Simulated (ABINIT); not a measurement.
# MoS2 (P6_3/mmc): a self-consistent loop beyond G0W0, cycle by cycle, part 2 of 4

How far does self-consistency move the gap of MoS2 (P6_3/mmc)?

ABINIT 10.8.3; PBE and many-body steps on it, plane waves. Known limits of the many-body steps: not at the basis limit; no spin-orbit coupling; coarse k mesh.

So far. Step 4 (G0W0): The gap on the mesh goes from 1.05 eV to 1.73 eV, a correction of +0.68 eV. Step 5 (QSGW, cycle 1): Against G0W0 in ABINIT (3×3×1 mesh, 106 bands, screening to 108.8 eV, Godby-Needs plasmon pole), the gap moves by +0.189 eV.

The database entry behind the starting cell differs from later determinations by our own check (about 0.3 % long), so it need not match the best structure at ambient conditions.

## (6) Screening, 3×3×1 mesh, 106 bands, screening to 108.8 eV

This step: RPA screening on PBE, plane waves, norm-conserving pseudopotentials.

Input file run.abi:

```
acell 3*1.0 Angstrom
rprim 
  3.169000000004 -0.000000000001 0.000000000000
  -1.584500000001 2.744434504597 0.000000000000
  0.000000000000 0.000000000000 12.324000000000
ntypat 2
znucl 42 16
natom 6
typat 1 1 2 2 2 2
xred 
  0.333333333333 0.666666666667 0.250000000000
  0.666666666667 0.333333333333 0.750000000000
  0.333333333333 0.666666666667 0.623000000000
  0.666666666667 0.333333333333 0.123000000000
  0.333333333333 0.666666666667 0.877000000000
  0.666666666667 0.333333333333 0.377000000000
pp_dirpath "pseudos"
pseudos "Mo.upf, S.upf"
ecut 36
ngkpt 3 3 1
nshiftk 1
shiftk 0 0 0
kptopt 1
chksymbreak 0
istwfk *1
occopt 1
irdwfk 1
optdriver 3
nband 106
ecuteps 4
inclvkb 2
awtr 1
symchi 1
gwcalctyp 28
mbpt_sciss 0.760 eV
nqptdm 1
qptdm 
  0 0 0
indata_prefix "in"
outdata_prefix "out"
tmpdata_prefix "tmp"
```

Command:

```bash
OMP_NUM_THREADS=1 mpirun -n 8 abinit run.abi > log
```

The program printed:

```text
.Version 10.8.3 of ABINIT. v10.8.2 released Aug 2026.

 Symmetries : space group P6_3/m m c (#194); Bravais hP (primitive hexag.)
[... echo of the input left out ...]
== DATASET  1 ==================================================================
-   mpi_nproc: 8, omp_nthreads: 1 (-1 if OMP is not activated)

--- !DatasetInfo
iteration_state: {dtset: 1, }
dimensions: {natom: 6, nkpt: 3, mband: 106, nsppol: 1, nspinor: 1, nspden: 1, mpw: 7476, }
cutoff_energies: {ecut:  36.0, pawecutdg:  -1.0, }
electrons: {nelect:   5.20000000E+01, charge:   0.00000000E+00, occopt:   1.00000000E+00, tsmear:   1.00000000E-02, }

 SCREENING: Calculation of the susceptibility and dielectric matrices

 Based on a program developped by R.W. Godby, V. Olevano, G. Onida, and L. Reining.
 Incorporated in ABINIT by V. Olevano, G.-M. Rignanese, and M. Torrent.
.Using double precision arithmetic ; gwpc =  8

[... cell and pseudopotentials left out ...]
--------------------------------------------------------------------------------

 ==== K-mesh for the wavefunctions ====
 Number of points in the irreducible wedge :     3
[... list of points left out ...]
 Together with 24 symmetry operations and time-reversal symmetry
 yields     9 points in the full Brillouin Zone.

 ==== Q-mesh for the screening function ====
 Number of points in the irreducible wedge :     3
[... list of points left out ...]
 Together with 24 symmetry operations and time-reversal symmetry
 yields     9 points in the full Brillouin Zone.

 setmesh: FFT mesh size selected  =    20x   20x   90
          total number of points  =        36000

 vcoul_init : cutoff-mode = AUXILIARY_FUNCTION
 q-points for optical limit:   1
     1)      0.000010    0.000020    0.000030

 Dielectric matrix will be calculated only for some
 selected q points provided by the user through the input variables
 nqptdm and qptdm

- screening: taking advantage of time-reversal symmetry
- Maximum band index for partially occupied states nbvw = 26
- Remaining bands to be divided among processors   nbcw = 80
- Number of bands treated by each node ~10

 rdqps: reading QP wavefunctions of the previous step
        looking for file in_QPS
 file not found, 1st iteration initialized with KS eigenelements

 screening : performing a first self-consistency
 update of the energies in W by a scissor operator
 applying a scissor operator of [eV] :   0.760

 Number of electrons calculated from density =   52.0000; Expected =   52.0000
 average of density, n =  0.071892
 r_s =    1.4919
 omega_plasma =   25.8640 [eV]

 calculating chi0 at frequencies [eV] :
  1    0.000000E+00    0.000000E+00
  2    0.000000E+00    2.586399E+01

--------------------------------------------------------------------------------
  q-point number  1        q = ( 0.000000, 0.000000, 0.000000) [r.l.u.]
--------------------------------------------------------------------------------
[... chi0 elements left out ...]
 For q-point:  0.000010 0.000020 0.000030
  dielectric constant =  14.0731
  dielectric constant without local fields =  15.5427

  Average fulfillment of the sum rule on Im[epsilon] for q-point    1 :     73.77  [%]
[... wings left out ...]
== END DATASET(S) ==============================================================
================================================================================

 -outvars: echo values of variables after computation  --------
           etotal      0.0000000000E+00
            nband         106
             nkpt           3
          spgroup         194
 [... the other variables as echoed above ...]

 Calculation completed.
```

The job ended after 16 s (8 MPI ranks of Arm Neoverse N1, shared host; peak memory 1.6 GiB; 2.2 min of CPU time).

Numbers from this step:

* ε∞ with local fields, on this mesh, along the program's q direction: 14.07
* the same without local fields: 15.54
* plasma frequency: 25.86 eV
* plane waves in the screening matrix: 291

This screening uses the functional's bands under a rigid shift, the mean opening of the cycle before.

## (7) Screening, 3×3×1 mesh, 106 bands, screening to 108.8 eV

This step: RPA screening on PBE from quasiparticle energies and orbitals, plane waves, norm-conserving pseudopotentials.

run.abi: that of step 6 with these lines changed.

```diff
@@ -33,7 +33,8 @@
 symchi 1
+irdqps 1
 gwcalctyp 28
-mbpt_sciss 0.760 eV
-nqptdm 1
+nqptdm 2
 qptdm 
-  0 0 0
+  0.3333333333 0.0000000000 0.0000000000
+  0.3333333333 0.3333333333 0.0000000000
 indata_prefix "in"
```

Input file mrgscr.stdin:

```
2
merged
q0_SCR
out_SCR
1
```

Command:

```bash
OMP_NUM_THREADS=1 mpirun -n 8 abinit run.abi > log; mrgscr < mrgscr.stdin
```

The program printed:

```text
.Version 10.8.3 of ABINIT. v10.8.2 released Aug 2026.

 Symmetries : space group P6_3/m m c (#194); Bravais hP (primitive hexag.)
[... echo of the input left out ...]
== DATASET  1 ==================================================================
-   mpi_nproc: 8, omp_nthreads: 1 (-1 if OMP is not activated)

--- !DatasetInfo
iteration_state: {dtset: 1, }
dimensions: {natom: 6, nkpt: 3, mband: 106, nsppol: 1, nspinor: 1, nspden: 1, mpw: 7476, }
cutoff_energies: {ecut:  36.0, pawecutdg:  -1.0, }
[...]
q-point number  2        q = ( 0.333333, 0.333333, 0.000000) [r.l.u.]
--------------------------------------------------------------------------------
[... chi0 elements left out ...]
  Average fulfillment of the sum rule on Im[epsilon] for q-point    3 :     62.67  [%]

== END DATASET(S) ==============================================================
================================================================================

 -outvars: echo values of variables after computation  --------
           etotal      0.0000000000E+00
            nband         106
             nkpt           3
          spgroup         194
 [... the other variables as echoed above ...]

 Calculation completed.
```

Run time: 11 s. Hardware: 8 MPI ranks; peak memory 1.2 GiB.

This step gave:

| Quantity | Value |
| --- | --- |
| plasma frequency | 25.86 eV |
| plane waves in the screening matrix | 291 |

This screening reads the quasiparticle levels of the cycle before.

## (8) QSGW, cycle 2

The corrected levels of the last cycle go back in.

This step: QSGW on PBE, plane waves, norm-conserving pseudopotentials.

run.abi: that of step 7 with these lines changed.

```diff
@@ -27,14 +27,21 @@
 irdwfk 1
-optdriver 3
+optdriver 4
 nband 106
-ecuteps 4
-inclvkb 2
-awtr 1
-symchi 1
-irdqps 1
 gwcalctyp 28
-nqptdm 2
-qptdm 
+ecutsigx 36
+symsigma 0
+nkptgw 3
+kptgw 
+  0.0000000000 0.0000000000 0.0000000000
   0.3333333333 0.0000000000 0.0000000000
   0.3333333333 0.3333333333 0.0000000000
+bdgw 
+  13 34
+  13 34
+  13 34
+ecuteps 4
+irdscr 1
+ppmodel 1
+irdqps 1
+rhoqpmix 0.3
 indata_prefix "in"
```

Command:

```bash
OMP_NUM_THREADS=1 mpirun -n 8 abinit run.abi > log
```

The program printed:

```text
.Version 10.8.3 of ABINIT. v10.8.2 released Aug 2026.

 Symmetries : space group P6_3/m m c (#194); Bravais hP (primitive hexag.)
[... echo of the input left out ...]
== DATASET  1 ==================================================================
-   mpi_nproc: 8, omp_nthreads: 1 (-1 if OMP is not activated)

--- !DatasetInfo
iteration_state: {dtset: 1, }
dimensions: {natom: 6, nkpt: 3, mband: 106, nsppol: 1, nspinor: 1, nspden: 1, mpw: 7476, }
cutoff_energies: {ecut:  36.0, pawecutdg:  -1.0, }
[...]
Convergence of QP corrections
 >>>>> For spin  1 <<<<<
.  kptgw no:  1; Maximum DeltaE = ( -13.699   0.000) for band index:  6
.  kptgw no:  2; Maximum DeltaE = (  -0.176  -0.000) for band index: 17
.  kptgw no:  3; Maximum DeltaE = (  -0.207   0.003) for band index: 16

== END DATASET(S) ==============================================================
================================================================================

 -outvars: echo values of variables after computation  --------
           etotal      0.0000000000E+00
            nband         106
             nkpt           3
          spgroup         194
 [... the other variables as echoed above ...]

 Calculation completed.
```

It took 45 s on 8 MPI ranks; peak memory 2.6 GiB; 5.9 min of CPU time.

Numbers from this step:

- quasiparticle gap on the points computed: 1.518 eV
- gap of the density functional on the mesh: 1.052 eV
- k of the valence top: 0, 0, 0
- k of the conduction bottom: 0.3333, 0.3333, 0
- least direct quasiparticle gap on the computed points: 2.369 eV

Against the cycle before, the gap moves by −0.404 eV.

## (9) Screening, 3×3×1 mesh, 106 bands, screening to 108.8 eV

This step: RPA screening on PBE, plane waves, norm-conserving pseudopotentials.

run.abi: that of step 8 with these lines changed.

```diff
@@ -27,21 +27,13 @@
 irdwfk 1
-optdriver 4
+optdriver 3
 nband 106
+ecuteps 4
+inclvkb 2
+awtr 1
+symchi 1
 gwcalctyp 28
-ecutsigx 36
-symsigma 0
-nkptgw 3
-kptgw 
-  0.0000000000 0.0000000000 0.0000000000
-  0.3333333333 0.0000000000 0.0000000000
-  0.3333333333 0.3333333333 0.0000000000
-bdgw 
-  13 34
-  13 34
-  13 34
-ecuteps 4
-irdscr 1
-ppmodel 1
-irdqps 1
-rhoqpmix 0.3
+mbpt_sciss 0.740 eV
+nqptdm 1
+qptdm 
+  0 0 0
 indata_prefix "in"
```

The program printed:

```text
.Version 10.8.3 of ABINIT. v10.8.2 released Aug 2026.

 Symmetries : space group P6_3/m m c (#194); Bravais hP (primitive hexag.)
[... echo of the input left out ...]
== DATASET  1 ==================================================================
-   mpi_nproc: 8, omp_nthreads: 1 (-1 if OMP is not activated)

--- !DatasetInfo
iteration_state: {dtset: 1, }
dimensions: {natom: 6, nkpt: 3, mband: 106, nsppol: 1, nspinor: 1, nspden: 1, mpw: 7476, }
cutoff_energies: {ecut:  36.0, pawecutdg:  -1.0, }
[...]
[... chi0 elements left out ...]
 For q-point:  0.000010 0.000020 0.000030
  dielectric constant =  14.1395
  dielectric constant without local fields =  15.6218

  Average fulfillment of the sum rule on Im[epsilon] for q-point    1 :     73.66  [%]
[... wings left out ...]
== END DATASET(S) ==============================================================
================================================================================

 -outvars: echo values of variables after computation  --------
           etotal      0.0000000000E+00
            nband         106
             nkpt           3
          spgroup         194
 [... the other variables as echoed above ...]

 Calculation completed.
```

The job ended after 17 s (8 MPI ranks; peak memory 1.6 GiB; 2.2 min of CPU time).

This step gave:

* ε∞ with local fields, on this mesh, along the program's q direction: 14.14
* the same without local fields: 15.62
* plasma frequency: 25.86 eV
* plane waves in the screening matrix: 291

This screening uses the functional's bands under a rigid shift, the mean opening of the cycle before.

## (10) Screening, 3×3×1 mesh, 106 bands, screening to 108.8 eV

This step: RPA screening on PBE from quasiparticle energies and orbitals, plane waves, norm-conserving pseudopotentials.

run.abi: that of step 9 with these lines changed.

```diff
@@ -33,7 +33,8 @@
 symchi 1
+irdqps 1
 gwcalctyp 28
-mbpt_sciss 0.740 eV
-nqptdm 1
+nqptdm 2
 qptdm 
-  0 0 0
+  0.3333333333 0.0000000000 0.0000000000
+  0.3333333333 0.3333333333 0.0000000000
 indata_prefix "in"
```

mrgscr.stdin is that of step 7.

Command:

```bash
OMP_NUM_THREADS=1 mpirun -n 8 abinit run.abi > log; mrgscr < mrgscr.stdin
```

The program printed:

```text
.Version 10.8.3 of ABINIT. v10.8.2 released Aug 2026.

 Symmetries : space group P6_3/m m c (#194); Bravais hP (primitive hexag.)
[... echo of the input left out ...]
== DATASET  1 ==================================================================
-   mpi_nproc: 8, omp_nthreads: 1 (-1 if OMP is not activated)

--- !DatasetInfo
iteration_state: {dtset: 1, }
dimensions: {natom: 6, nkpt: 3, mband: 106, nsppol: 1, nspinor: 1, nspden: 1, mpw: 7476, }
cutoff_energies: {ecut:  36.0, pawecutdg:  -1.0, }
[...]
q-point number  2        q = ( 0.333333, 0.333333, 0.000000) [r.l.u.]
--------------------------------------------------------------------------------
[... chi0 elements left out ...]
  Average fulfillment of the sum rule on Im[epsilon] for q-point    3 :     62.81  [%]

== END DATASET(S) ==============================================================
================================================================================

 -outvars: echo values of variables after computation  --------
           etotal      0.0000000000E+00
            nband         106
             nkpt           3
          spgroup         194
 [... the other variables as echoed above ...]

 Calculation completed.
```

Wall time 11 s (8 MPI ranks); peak memory 1.2 GiB; 89 s of CPU time.

Numbers from this step:

```
plasma frequency                    : 25.86 eV
plane waves in the screening matrix : 291
```

This screening reads the quasiparticle levels of the cycle before.

## (11) QSGW, cycle 3

This step: QSGW on PBE, plane waves, norm-conserving pseudopotentials.

run.abi: that of step 10 with these lines changed.

```diff
@@ -27,14 +27,21 @@
 irdwfk 1
-optdriver 3
+optdriver 4
 nband 106
-ecuteps 4
-inclvkb 2
-awtr 1
-symchi 1
-irdqps 1
 gwcalctyp 28
-nqptdm 2
-qptdm 
+ecutsigx 36
+symsigma 0
+nkptgw 3
+kptgw 
+  0.0000000000 0.0000000000 0.0000000000
   0.3333333333 0.0000000000 0.0000000000
   0.3333333333 0.3333333333 0.0000000000
+bdgw 
+  13 34
+  13 34
+  13 34
+ecuteps 4
+irdscr 1
+ppmodel 1
+irdqps 1
+rhoqpmix 0.3
 indata_prefix "in"
```

Command:

```bash
OMP_NUM_THREADS=1 mpirun -n 8 abinit run.abi > log
```

The program printed:

```text
.Version 10.8.3 of ABINIT. v10.8.2 released Aug 2026.

 Symmetries : space group P6_3/m m c (#194); Bravais hP (primitive hexag.)
[... echo of the input left out ...]
== DATASET  1 ==================================================================
-   mpi_nproc: 8, omp_nthreads: 1 (-1 if OMP is not activated)

--- !DatasetInfo
iteration_state: {dtset: 1, }
dimensions: {natom: 6, nkpt: 3, mband: 106, nsppol: 1, nspinor: 1, nspden: 1, mpw: 7476, }
cutoff_energies: {ecut:  36.0, pawecutdg:  -1.0, }
[...]
Convergence of QP corrections
 >>>>> For spin  1 <<<<<
.  kptgw no:  1; Maximum DeltaE = ( -14.570  -0.001) for band index:  1
.  kptgw no:  2; Maximum DeltaE = (   0.021  -0.000) for band index:  5
.  kptgw no:  3; Maximum DeltaE = (  -0.010   0.001) for band index:  3

== END DATASET(S) ==============================================================
================================================================================

 -outvars: echo values of variables after computation  --------
           etotal      0.0000000000E+00
            nband         106
             nkpt           3
          spgroup         194
 [... the other variables as echoed above ...]

 Calculation completed.
```

The job ended after 44 s (8 MPI ranks; peak memory 2.6 GiB; 5.9 min of CPU time).

Numbers from this step:

- quasiparticle gap on the points computed: 1.525 eV
- gap of the density functional on the mesh: 1.052 eV
- k of the valence top: 0, 0, 0
- k of the conduction bottom: 0.3333, 0.3333, 0
- least direct quasiparticle gap on the computed points: 2.362 eV

Against the cycle before, the gap moves by +0.007 eV.

## (12) Screening, 3×3×1 mesh, 106 bands, screening to 108.8 eV

This step: RPA screening on PBE, plane waves, norm-conserving pseudopotentials.

run.abi: that of step 11 with these lines changed.

```diff
@@ -27,21 +27,13 @@
 irdwfk 1
-optdriver 4
+optdriver 3
 nband 106
+ecuteps 4
+inclvkb 2
+awtr 1
+symchi 1
 gwcalctyp 28
-ecutsigx 36
-symsigma 0
-nkptgw 3
-kptgw 
-  0.0000000000 0.0000000000 0.0000000000
-  0.3333333333 0.0000000000 0.0000000000
-  0.3333333333 0.3333333333 0.0000000000
-bdgw 
-  13 34
-  13 34
-  13 34
-ecuteps 4
-irdscr 1
-ppmodel 1
-irdqps 1
-rhoqpmix 0.3
+mbpt_sciss 0.745 eV
+nqptdm 1
+qptdm 
+  0 0 0
 indata_prefix "in"
```

The program printed:

```text
.Version 10.8.3 of ABINIT. v10.8.2 released Aug 2026.

 Symmetries : space group P6_3/m m c (#194); Bravais hP (primitive hexag.)
[... echo of the input left out ...]
== DATASET  1 ==================================================================
-   mpi_nproc: 8, omp_nthreads: 1 (-1 if OMP is not activated)

--- !DatasetInfo
iteration_state: {dtset: 1, }
dimensions: {natom: 6, nkpt: 3, mband: 106, nsppol: 1, nspinor: 1, nspden: 1, mpw: 7476, }
cutoff_energies: {ecut:  36.0, pawecutdg:  -1.0, }
[...]
[... chi0 elements left out ...]
 For q-point:  0.000010 0.000020 0.000030
  dielectric constant =  14.1229
  dielectric constant without local fields =  15.6020

  Average fulfillment of the sum rule on Im[epsilon] for q-point    1 :     73.69  [%]
[... wings left out ...]
== END DATASET(S) ==============================================================
================================================================================

 -outvars: echo values of variables after computation  --------
           etotal      0.0000000000E+00
            nband         106
             nkpt           3
          spgroup         194
 [... the other variables as echoed above ...]

 Calculation completed.
```

Elapsed: 17 s, on 8 MPI ranks; peak memory 1.6 GiB.

Numbers from this step:

```yaml
eps_infinity_with_local_fields_on_this_mesh_along_the_program_s_q_direction: 14.12
the_same_without_local_fields: 15.60
plasma_frequency: 25.86 eV
plane_waves_in_the_screening_matrix: 291
```

This screening uses the functional's bands under a rigid shift, the mean opening of the cycle before.

## (13) Screening, 3×3×1 mesh, 106 bands, screening to 108.8 eV

This step: RPA screening on PBE from quasiparticle energies and orbitals, plane waves, norm-conserving pseudopotentials.

run.abi: that of step 12 with these lines changed.

```diff
@@ -33,7 +33,8 @@
 symchi 1
+irdqps 1
 gwcalctyp 28
-mbpt_sciss 0.745 eV
-nqptdm 1
+nqptdm 2
 qptdm 
-  0 0 0
+  0.3333333333 0.0000000000 0.0000000000
+  0.3333333333 0.3333333333 0.0000000000
 indata_prefix "in"
```

mrgscr.stdin is that of step 10.

Command:

```bash
OMP_NUM_THREADS=1 mpirun -n 8 abinit run.abi > log; mrgscr < mrgscr.stdin
```

The program printed:

```text
.Version 10.8.3 of ABINIT. v10.8.2 released Aug 2026.

 Symmetries : space group P6_3/m m c (#194); Bravais hP (primitive hexag.)
[... echo of the input left out ...]
== DATASET  1 ==================================================================
-   mpi_nproc: 8, omp_nthreads: 1 (-1 if OMP is not activated)

--- !DatasetInfo
iteration_state: {dtset: 1, }
dimensions: {natom: 6, nkpt: 3, mband: 106, nsppol: 1, nspinor: 1, nspden: 1, mpw: 7476, }
cutoff_energies: {ecut:  36.0, pawecutdg:  -1.0, }
[...]
q-point number  2        q = ( 0.333333, 0.333333, 0.000000) [r.l.u.]
--------------------------------------------------------------------------------
[... chi0 elements left out ...]
  Average fulfillment of the sum rule on Im[epsilon] for q-point    3 :     62.59  [%]

== END DATASET(S) ==============================================================
================================================================================

 -outvars: echo values of variables after computation  --------
           etotal      0.0000000000E+00
            nband         106
             nkpt           3
          spgroup         194
 [... the other variables as echoed above ...]

 Calculation completed.
```

Elapsed: 11 s, on 8 MPI ranks; peak memory 1.2 GiB; 87 s of CPU time.

This step gave:

- plasma frequency: 25.86 eV
- plane waves in the screening matrix: 291

This screening reads the quasiparticle levels of the cycle before.

[end of part 2 of 4]

[Paths, hosts, dates, memory and timing lines, banners, echoed tables and standing remarks are left out of the program output.]

[Logs are printed without paths, hosts, clocks, repeated set-up lines and the standing remarks that a program may print on its own settings, such as how far it seeks lower states.]

[Runs of the session that timed out or met a known fault of the program may be left out.]

[Hosts, paths, dates, database ids (printed as entryN), source tags and the programs' standing remarks are cut or masked in the printed files.]

[G0W0 gaps are taken among the corrected bands and points alone; a level outside them can change the order at an edge.]

[Where the unnamed code stands beside ABINIT at settings called matched, ABINIT's density can come from a denser mesh and the files from another edition; pairs whose starting gaps differed by over 0.03 eV were left out, so agreement reads better than it is.]
